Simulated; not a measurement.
**Band extrema and thermoelectric coefficients of GaP**

Aim: where do the bands of GaP have their extrema, how heavy are electrons and holes, and what Seebeck coefficient follows?

Method: DFT LDA, scalar-relativistic, plane waves, PAW.

## (1) The structure

It takes space group F-43m (No. 216, cubic). Conventional cell: a = 5.451 Å, b = 5.451 Å, c = 5.451 Å, α = 90.00°, β = 90.00°, γ = 90.00°. Nearest to Ga lie 4 P at 2.36 Å. P has 4 Ga at 2.36 Å nearest. Farther neighbours are not listed.

## (2) A first look on a coarse mesh

A coarse mesh with broad smearing shows cheaply whether there is a gap and how far the cell is from rest. The later settings follow from it.

input.yaml reads:

```yaml
crystal:
  lattice:
    - [0.0, 2.72525, 2.72525]
    - [2.72525, 0.0, 2.72525]
    - [2.72525, 2.72525, 0.0]
  atoms:
    - { symbol: Ga, position: [0.0, 0.0, 0.0] }
    - { symbol: P, position: [0.75, 0.75, 0.75] }
kpoints:
  mp_grid: { grid: [6, 6, 6] }
hamiltonian:
  xc: lda
scf:
  occupations: { method: gaussian, width: 0.05 }
output:
  forces: true
  stress: true
  eigenvalues: true
```

On the command line:

```sh
$ dft run input.yaml --threads 4 --pin off --max-ram 16384MiB --backend cpu --events-out ev --progress --plain --runs-dir out
```

Numbers of over 12 decimals in the logs are rounded to 6 here.

What it wrote:

```text
Engine: dft, aarch64-unknown-linux-gnu
Pseudopotentials: kind: paw
Pseudopotential: Ga, paw, valence charge 13, recommended cutoff 420 eV (normal), Ga.paw
Pseudopotential: P, paw, valence charge 5, recommended cutoff 420 eV (normal), P.paw
Functional definition: SPW92
  exchange = slater_x
  correlation = pw_c
Crystal: 2 atoms, lattice volume = 40.481 Å³
Basis set: ecut = 420 eV, 749 PW (Γ)
Bands: 13, of which v1, the nominal top of the filled ones, is band 9 counted from 1 (8 counted from 0)
Symmetry: 24 space group operations
Space group: F-43m (ITA 216), of the structure as read, at distance tolerance 3.4e-5 Å
k-points: 16 of 216 (time reversal used)
Non-local potential: Ga, projectors of the file, l = 0: 2, l = 1: 2, l = 2: 3, l = 3: 1
Non-local potential: P, projectors of the file, l = 0: 2, l = 1: 2, l = 2: 2
PAW form: soft (Blöchl's): semilocal exchange-correlation on the pseudo side does not see the compensation charge
PAW frozen core: Ga, regenerated for the run's functional, and the local potential with it (the file was generated under x = pbe(κ = 0.804, μ = 0.219515), c = pbe(β = 0.066725))
PAW frozen core: P, regenerated for the run's functional, and the local potential with it (the file was generated under x = pbe(κ = 0.804, μ = 0.219515), c = pbe(β = 0.066725))
PAW one-centre angular grid: Ga, 590 points (default); XC on 64 Gauss nodes
PAW one-centre angular grid: P, 110 points (default); XC on 64 Gauss nodes
Initial density: superposition of atomic densities (neutral atoms: chi_scale 0, normalization atom), corrected by the library's trained network
Initial wavefunctions: pseudopotential atomic-orbital guess
Functional: x = slater, c = lda
SCF iter   1: F=—  HF=-4433.744253 eV  |F-HF|=—  |Δ(HF+E_count)|=         —  Δρ=6.00e-3  dr2=1.48e-2  ethr=1.77e-3  ⟨swp⟩=6.2  Hψ=1370  notcnv=0
preconditioner: auto → none  [insulator: Δε(μ)=1.435 eV  Ē_g=15.498 eV  σ=0.050 eV  W_gap=1.00  n_scr=14 (ndim 8)  ℏωp=24.8 eV  f_vac=0.011  D(μ)=0.00/eV (n_scr^D=0)  ε∞_Penn≈3.6]
SCF iter   2: F=—  HF=-4433.739061 eV  |F-HF|=—  |Δ(HF+E_count)|=   5.19e-3  Δρ=2.96e-3  dr2=1.56e-3  ethr=8.21e-5  ⟨swp⟩=2.1  Hψ=435  notcnv=0
SCF iter   3: F=—  HF=-4433.738650 eV  |F-HF|=—  |Δ(HF+E_count)|=   4.11e-4  Δρ=9.41e-4  dr2=2.75e-4  ethr=8.64e-6  ⟨swp⟩=2.0  Hψ=370  notcnv=0
SCF iter   4: F=—  HF=-4433.738548 eV  |F-HF|=—  |Δ(HF+E_count)|=   1.02e-4  Δρ=3.46e-4  dr2=2.22e-5  ethr=1.53e-6  ⟨swp⟩=2.0  Hψ=350  notcnv=0
SCF iter   5: F=—  HF=-4433.738545 eV  |F-HF|=—  |Δ(HF+E_count)|=   2.47e-6  Δρ=1.84e-5  dr2=9.73e-8  ethr=1.23e-7  ⟨swp⟩=2.9  Hψ=357  notcnv=0
SCF iter   6: F=-4433.738545 eV  HF=-4433.738545 eV  |F-HF|=4.42e-9  |Δ(HF+E_count)|=   9.76e-9  Δρ=3.70e-6  dr2=6.72e-9  ethr=5.41e-10  ⟨swp⟩=3.8  Hψ=1088  notcnv=0
SCF 1 converged in 6 iterations: F = -4433.738545 eV  dr2 = 6.72e-9
  greatest PAW one-centre occupation: 0.994 electrons in one spin orbital (limit 2), on the Ga atom at site 0 (counted from 0), in its partial waves of l = 2
SCF converged after 6 iterations
Free energy (F): -4433.738545 eV
Harris-Foulkes:  -4433.738545 eV  (|F-HF|=4.42e-9)
Internal energy: -4433.738545 eV  (E = F + TS)
E sigma→0 (E₀):  -4433.738545 eV
Fermi energy:    7.593573 eV
--- Per-component energies (eV) ---
  E_band       = -64.404363
  E_kinetic    = 186.696893
  E_local      = -2206.027485  (includes V_loc(G=0)·N_el)
  E_nonlocal   = 462.041106
  E_hartree    = 1017.480573
  E_xc         = -130.094122
  E_vxc        = -119.631437  (∫ρ·V_xc dr)
  E_paw        = -2453.036281  (= ΣΔE_a)
  E_vpaw       = -422.446270  (= ΣTr[D̂ρ^β])
  E_aug_tail   = -0.000117  (compensation charges beyond the density's cutoff)
  E_ewald      = -1312.644944
  E_core_change = 1.845831  (= ΣΔE_core)
  E_smearing   = -0.000000  (= −TS)
  E_closure    = -0.000000  (closes the sum)
  Σ components = -4433.738545   (vs F -4433.738545, Δ=0.00e0)
--- Forces (eV/Å), atoms counted from 1 ---
  atom   1  Ga    -0.00000000     0.00000000     0.00000000
  atom   2  P      0.00000000     0.00000000     0.00000000
  max |Σ_I F_I| component: 4.63e-17 eV/Å
--- Stress (GPa, compression-positive) ---
       -2.730407      -0.000000       0.000000
       -0.000000      -2.730407       0.000000
        0.000000       0.000000      -2.730407
  P = ⅓ Tr σ = -2.7304 GPa (-27.304 kbar)
--- Band table (eV; the first three rows and the last of 16) ---
  k-point 0: bands = [... 5 lower, -5.6732, 6.8480, 6.8480, 6.8480, 8.4543, 10.6292, 10.6292, 10.6292]
  k-point 1: bands = [... 5 lower, -5.3172, 4.4042, 6.4703, 6.4703, 9.0909, 11.1818, 11.1818, 11.7258]
  k-point 2: bands = [... 5 lower, -4.3650, 1.5694, 5.9296, 5.9296, 8.5719, 11.5617, 11.5617, 14.2503]
  k-point 15: bands = [... 5 lower, -2.6005, 0.1418, 3.4274, 3.5340, 10.1911, 10.3705, 14.2598, 14.2846]
```

Run time: 0.4 s. Hardware: 4 threads of Arm Neoverse V2, shared host; peak memory 0.28 GiB; 1 s of CPU time.

In the SCF lines HF is the Harris–Foulkes energy and dr2 the Hartree energy of the density residual, in eV; the loop may stop once dr2 is under the threshold and the program's other checks hold. Hψ counts applications of the Hamiltonian.

Numbers from this step:

```
free energy                         : -4433.7385 eV
pressure                            : -2.730 GPa
energy per atom                     : -2216.8693 eV
volume per atom                     : 20.24 Å³/atom
VBM k                               : 0, 0, 0
CBM k                               : 0, -0.5, -0.5
gap on the ground-state mesh        : 1.491 eV
direct gap on the ground-state mesh : 1.606 eV
```

The cell starts stretched (-2.7 GPa), and the mesh shows a gap of 1.49 eV.

## (3) Run at the given cell

The cell keeps its given size, so that the results do not carry the functional's error in volume. Symmetry or small forces leave the ions in place.

input.yaml, the sections that differ from step 2:

```yaml
kpoints:
  mp_grid: { grid: [8, 8, 8] }
scf:
  occupations: { method: gaussian, width: 0.02 }
output:
  forces: true
  stress: true
  eigenvalues: true
  populations: true
# crystal, hamiltonian: as in step 2
```

What it wrote:

```text
[...]
Crystal: 2 atoms, lattice volume = 40.481 Å³
Basis set: ecut = 420 eV, 749 PW (Γ)
Bands: 13, of which v1, the nominal top of the filled ones, is band 9 counted from 1 (8 counted from 0)
Symmetry: 24 space group operations
[...]
k-points: 29 of 512 (time reversal used)
[...]
SCF iter   1: F=—  HF=-4433.760307 eV  |F-HF|=—  |Δ(HF+E_count)|=         —  Δρ=6.34e-3  dr2=1.69e-2  ethr=1.77e-3  ⟨swp⟩=6.5  Hψ=2583  notcnv=0
[...]
SCF iter   6: F=-4433.754006 eV  HF=-4433.754006 eV  |F-HF|=6.78e-9  |Δ(HF+E_count)|=   1.40e-8  Δρ=4.08e-6  dr2=8.65e-9  ethr=5.56e-10  ⟨swp⟩=6.8  Hψ=1874  notcnv=0
SCF 1 converged in 6 iterations: F = -4433.754006 eV  dr2 = 8.65e-9
[...]
SCF converged after 6 iterations
Free energy (F): -4433.754006 eV
[...]
Internal energy: -4433.754006 eV  (E = F + TS)
E sigma→0 (E₀):  -4433.754006 eV
Fermi energy:    7.586280 eV
[...]
--- Stress (GPa, compression-positive) ---
       -2.749155      -0.000000      -0.000000
        0.000000      -2.749155       0.000000
       -0.000000       0.000000      -2.749155
  P = ⅓ Tr σ = -2.7492 GPa (-27.492 kbar)
--- Band table (eV; the first three rows and the last of 29) ---
  k-point 0: bands = [... 5 lower, -5.6784, 6.8411, 6.8411, 6.8411, 8.4498, 10.6273, 10.6273, 10.6273]
  k-point 1: bands = [... 5 lower, -5.4762, 5.1631, 6.6069, 6.6069, 9.1204, 10.9795, 10.9795, 11.1779]
  k-point 2: bands = [... 5 lower, -4.9014, 2.9037, 6.1692, 6.1692, 8.8286, 11.4879, 11.4879, 13.0179]
  k-point 28: bands = [... 5 lower, -2.5836, 0.1961, 3.2200, 3.3672, 11.4297, 11.6027, 12.7992, 12.8416]
--- Löwdin populations: 2 sites ---
  site symbol       q [e]
     0     Ga     12.9939
     1      P      4.9563
  spilling = 0.002765 (of n_electrons = 18.000000)
```

Run time: 0.64 s. Hardware: 4 threads; peak memory 0.31 GiB; 1.9 s of CPU time.

This step gave:

- free energy: -4433.7540 eV
- pressure: -2.749 GPa
- energy per atom: -2216.8770 eV
- CBM k: 0, 0.375, 0.375
- direct gap on the ground-state mesh: 1.609 eV

At this level the gap is 1.49 eV on the k-mesh of the self-consistent run, which can miss the band edges.

## (4) Bands over the whole zone

Transport needs the bands over the whole zone. They are solved at fixed density on 16×16×16 points, with empty bands.

input.yaml, the sections that differ from step 3:

```yaml
kpoints:
  mp_grid: { grid: [8, 8, 8] }
  band_path:
    path:
      - [[0.0, 0.0, 0.0], [-0.5, -0.5, 0.0], [-0.375, -0.375, 0.25]]
      - [[-0.375, 0.0, 0.375], [0.0, 0.0, 0.0], [0.0, 0.0, 0.5], [-0.5, -0.25, 0.25], [-0.5, -0.5, 0.0]]
    npoints: 8
scf:
  occupations: { method: gaussian, width: 0.01 }
  n_extra_bands: 8
output:
  eigenvalues: true
  boltztrap: { nscf_kmesh: [16, 16, 16] }
checkpoint:
  read: start.run
  write: ck
  compress: false
  write_wavefunctions: false
  write_every: 100000
# crystal, hamiltonian: as in step 3
```

What it wrote:

```text
[...]
Crystal: 2 atoms, lattice volume = 40.481 Å³
Basis set: ecut = 420 eV, 749 PW (Γ)
Bands: 17, of which v1, the nominal top of the filled ones, is band 9 counted from 1 (8 counted from 0)
Symmetry: 24 space group operations
[...]
k-points: 29 of 512 (time reversal used)
[...]
Stability of the state it starts from, as read at its close in the unpolarized treatment: not read negative (Ritz values of 1 − χ₀K, real part plus size of imaginary part, from 1.0 to 1.8, by its mixing steps under the symmetry group of the SCF that read it)
[...]
iter 1 solved again at ethr=2.68e-6 eV; its pass at ethr=3.10e-3 eV (dr2=4.82e-4 eV) is discarded
SCF iter   1: F=—  HF=-4433.754011 eV  |F-HF|=—  |Δ(HF+E_count)|=         —  Δρ=3.97e-6  dr2=7.84e-9  ethr=2.68e-6  ⟨swp⟩=3.1  Hψ=4614  notcnv=0
eigensolver tolerance schedule: the retry pair's looser diagonalisation over-reported the residual by 61399.27 of it (diagonalisation noise at an unbounded share of the residual, at the tolerance the schedule requests for it); recorded, not acted on — ethr = c·dr2/N_el stays at c = 1.0e-1
[...]
SCF iter   2: F=—  HF=-4433.754006 eV  |F-HF|=—  |Δ(HF+E_count)|=   4.41e-6  Δρ=1.60e-6  dr2=6.46e-10  ethr=4.36e-11  ⟨swp⟩=5.3  Hψ=1749  notcnv=0
SCF iter   3: F=-4433.754006 eV  HF=-4433.754006 eV  |F-HF|=5.00e-11  |Δ(HF+E_count)|=  1.68e-10  Δρ=8.42e-7  dr2=1.50e-10  ethr=3.59e-12  ⟨swp⟩=1.1  Hψ=1348  notcnv=0
SCF 1 converged in 3 iterations: F = -4433.754006 eV  dr2 = 1.50e-10
[...]
NSCF: frozen V_eff on 50 k-points
[...]
SCF converged after 3 iterations
Free energy (F): -4433.754006 eV
[...]
Internal energy: -4433.754006 eV  (E = F + TS)
E sigma→0 (E₀):  -4433.754006 eV
Fermi energy:    7.586360 eV
[...]
--- Band table (eV; the first three rows and the last of 29) ---
  k-point 0: bands = [... 5 lower, -5.6783, 6.8411, 6.8411, 6.8411, 8.4498, 10.6273, 10.6273, 10.6273, ... 4 higher]
  k-point 1: bands = [... 5 lower, -5.4762, 5.1631, 6.6069, 6.6069, 9.1204, 10.9795, 10.9795, 11.1779, ... 4 higher]
  k-point 2: bands = [... 5 lower, -4.9014, 2.9037, 6.1692, 6.1692, 8.8286, 11.4878, 11.4878, 13.0179, ... 4 higher]
  k-point 28: bands = [... 5 lower, -2.5836, 0.1961, 3.2200, 3.3672, 11.4297, 11.6027, 12.7992, 12.8415, ... 4 higher]
```

It took 2.2 s on 4 threads; peak memory 0.3 GiB; 8 s of CPU time.

The electronic bands at the labelled points (eV, zero at the Fermi level of the run; v1 is the highest filled band, c1 the lowest empty one):

| point | v3 | v2 | v1 | c1 | c2 | c3 | c4 |
| --- | --- | --- | --- | --- | --- | --- | --- |
| Γ | -0.74 | -0.74 | -0.74 | 0.86 | 3.04 | 3.04 | 3.04 |
| halfway | -4.48 | -2.45 | -2.45 | 1.29 | 2.83 | 5.90 | 5.90 |
| X | -7.59 | -3.45 | -3.45 | 0.75 | 0.93 | 9.68 | 9.68 |
| halfway | -7.54 | -4.03 | -3.34 | 0.95 | 1.87 | 8.61 | 8.80 |
| U | -7.38 | -4.74 | -3.02 | 1.29 | 3.94 | 7.36 | 7.39 |
| jump to K | -7.38 | -4.74 | -3.02 | 1.29 | 3.94 | 7.36 | 7.39 |
| halfway | -5.05 | -3.24 | -1.42 | 2.41 | 4.10 | 4.16 | 4.97 |
| Γ | -0.74 | -0.74 | -0.74 | 0.86 | 3.04 | 3.04 | 3.04 |
| halfway | -4.68 | -1.42 | -1.42 | 1.24 | 3.90 | 3.90 | 5.43 |
| L | -7.46 | -1.88 | -1.88 | 0.75 | 3.88 | 3.88 | 7.30 |
| halfway | -7.25 | -3.99 | -2.71 | 2.59 | 3.42 | 5.61 | 7.03 |
| W | -7.39 | -4.37 | -4.22 | 3.84 | 4.02 | 5.21 | 5.25 |
| halfway | -7.50 | -3.95 | -3.88 | 1.88 | 2.07 | 7.61 | 7.71 |
| X | -7.59 | -3.45 | -3.45 | 0.75 | 0.93 | 9.68 | 9.68 |

The electronic bands as a text plot (rows in eV, shown from -7.6 to 3.0 only):

```
    2.8 |++  +++                      ++               +    +
    2.4 |  ++   ++      +     +++++                   +
    1.9 |  +++         +    ++     ++                +       +
    1.5 | +   ++  +       ++         +   +++        +         +
    1.0 |+      ++ +++++++            +++   ++++  ++           ++
    0.6 |         ++++                          ++
    0.2 |
   -0.3 |
   -0.7 |**                        ******
   -1.2 | *                      **  *  ****
   -1.6 |  **                 ***  ***      ****
   -2.1 |    *              **                  *****
   -2.5 |  ** **           *     **      **          **
   -2.9 |       **       **        **               *  *
   -3.4 |    *    *******       *          *         *  *      **
   -3.8 |             **      ** **                   *  *   ***
   -4.3 |     **        *                              *  ***
   -4.7 |                *****              *           **
   -5.2 |                       *
   -5.6 |       **                           **
   -6.0 |                     **
   -6.5 |         *         **                 *
   -6.9 |                  *
   -7.4 |          ********                     *****************
         Γ           X  U|K            Γ         L        W     X
```

On this path the gap is indirect, 1.44 eV, with the valence top at Γ and the conduction bottom between Γ and X. The least direct gap is 1.61 eV.

## (5) Search between mesh points

An extremum need not lie on a mesh point. Small steps around each candidate give slope and curvature, and a Newton step moves towards the true extremum.

input.yaml, the sections that differ from step 4:

```yaml
kpoints:
  mp_grid: { grid: [8, 8, 8] }
output:
  eigenvalues: true
  eigenstates:
    kpoints:
      - [0.0, 0.4375, 0.4375]
      - [0.0, 0.464563294, 0.464563294]
      - [0.027063294, 0.4375, 0.464563294]
      - [0.027063294, 0.464563294, 0.4375]
      - [0.019136639, 0.456636639, 0.475773277]
      - [-0.019136639, 0.456636639, 0.4375]
      - [0.019136639, 0.475773277, 0.456636639]
      - [-0.019136639, 0.4375, 0.456636639]
      - [0.038273277, 0.456636639, 0.456636639]
      - [0.0, 0.418363361, 0.456636639]
      - [0.0, 0.410436706, 0.410436706]
      - [-0.027063294, 0.4375, 0.410436706]
      - [-0.027063294, 0.410436706, 0.4375]
      - [-0.019136639, 0.418363361, 0.399226723]
      - [0.019136639, 0.418363361, 0.4375]
      - [-0.019136639, 0.399226723, 0.418363361]
      - [0.019136639, 0.4375, 0.418363361]
      - [-0.038273277, 0.418363361, 0.418363361]
      - [0.0, 0.456636639, 0.418363361]
# crystal, hamiltonian, scf, checkpoint: as in step 4
```

What it wrote:

```text
[...]
Crystal: 2 atoms, lattice volume = 40.481 Å³
Basis set: ecut = 420 eV, 749 PW (Γ)
Bands: 17, of which v1, the nominal top of the filled ones, is band 9 counted from 1 (8 counted from 0)
Symmetry: 24 space group operations
[...]
k-points: 29 of 512 (time reversal used)
[...]
SCF iter   3: F=-4433.754006 eV  HF=-4433.754006 eV  |F-HF|=5.00e-11  |Δ(HF+E_count)|=  1.68e-10  Δρ=8.42e-7  dr2=1.50e-10  ethr=3.59e-12  ⟨swp⟩=1.1  Hψ=1348  notcnv=0
SCF 1 converged in 3 iterations: F = -4433.754006 eV  dr2 = 1.50e-10
[...]
SCF converged after 3 iterations
Free energy (F): -4433.754006 eV
[...]
Internal energy: -4433.754006 eV  (E = F + TS)
E sigma→0 (E₀):  -4433.754006 eV
Fermi energy:    7.586360 eV
[...]
--- Band table (eV; the first three rows and the last of 29) ---
  k-point 0: bands = [... 5 lower, -5.6783, 6.8411, 6.8411, 6.8411, 8.4498, 10.6273, 10.6273, 10.6273, ... 4 higher]
  k-point 1: bands = [... 5 lower, -5.4762, 5.1631, 6.6069, 6.6069, 9.1204, 10.9795, 10.9795, 11.1779, ... 4 higher]
  k-point 2: bands = [... 5 lower, -4.9014, 2.9037, 6.1692, 6.1692, 8.8286, 11.4878, 11.4878, 13.0179, ... 4 higher]
  k-point 28: bands = [... 5 lower, -2.5836, 0.1961, 3.2200, 3.3672, 11.4297, 11.6027, 12.7992, 12.8415, ... 4 higher]
```

Run time: 0.82 s. Hardware: 4 threads; peak memory 0.3 GiB; 2.6 s of CPU time.

## (6) Search between mesh points

input.yaml, the sections that differ from step 5:

```yaml
output:
  eigenvalues: true
  eigenstates:
    kpoints:
      - [0.0, 0.4281417, 0.4281417]
      - [0.0, 0.437162798, 0.437162798]
      - [0.009021098, 0.4281417, 0.437162798]
      - [0.009021098, 0.437162798, 0.4281417]
      - [0.00637888, 0.434520579, 0.440899459]
      - [-0.00637888, 0.434520579, 0.4281417]
      - [0.00637888, 0.440899459, 0.434520579]
      - [-0.00637888, 0.4281417, 0.434520579]
      - [0.012757759, 0.434520579, 0.434520579]
      - [0.0, 0.42176282, 0.434520579]
      - [0.0, 0.419120602, 0.419120602]
      - [-0.009021098, 0.4281417, 0.419120602]
      - [-0.009021098, 0.419120602, 0.4281417]
      - [-0.00637888, 0.42176282, 0.415383941]
      - [0.00637888, 0.42176282, 0.4281417]
      - [-0.00637888, 0.415383941, 0.42176282]
      - [0.00637888, 0.4281417, 0.42176282]
      - [-0.012757759, 0.42176282, 0.42176282]
      - [0.0, 0.434520579, 0.42176282]
# crystal, kpoints, hamiltonian, scf, checkpoint: as in step 5
```

What it wrote:

```text
[...]
Crystal: 2 atoms, lattice volume = 40.481 Å³
Basis set: ecut = 420 eV, 749 PW (Γ)
Bands: 17, of which v1, the nominal top of the filled ones, is band 9 counted from 1 (8 counted from 0)
Symmetry: 24 space group operations
[...]
k-points: 29 of 512 (time reversal used)
[...]
--- Band table (eV; the first three rows and the last of 29) ---
  k-point 0: bands = [... 5 lower, -5.6783, 6.8411, 6.8411, 6.8411, 8.4498, 10.6273, 10.6273, 10.6273, ... 4 higher]
  k-point 1: bands = [... 5 lower, -5.4762, 5.1631, 6.6069, 6.6069, 9.1204, 10.9795, 10.9795, 11.1779, ... 4 higher]
  k-point 2: bands = [... 5 lower, -4.9014, 2.9037, 6.1692, 6.1692, 8.8286, 11.4878, 11.4878, 13.0179, ... 4 higher]
  k-point 28: bands = [... 5 lower, -2.5836, 0.1961, 3.2200, 3.3672, 11.4297, 11.6027, 12.7992, 12.8415, ... 4 higher]
[key lines of the parts left out:]
SCF converged after 3 iterations
Free energy (F): -4433.754006 eV
Fermi energy:    7.586360 eV
```

Run time: 0.84 s. Hardware: 4 threads; peak memory 0.3 GiB; 2.7 s of CPU time.

[end of part 1 of 2]

[Launcher and loader lines and one remark on files are left out of these logs.]

[Logs are printed without paths, hosts, clocks, repeated set-up lines and the standing remarks that a program may print on its own settings, such as how far it seeks lower states.]

[Hosts, paths, dates, database ids (printed as entryN), source tags and the programs' standing remarks are cut or masked in the printed files.]
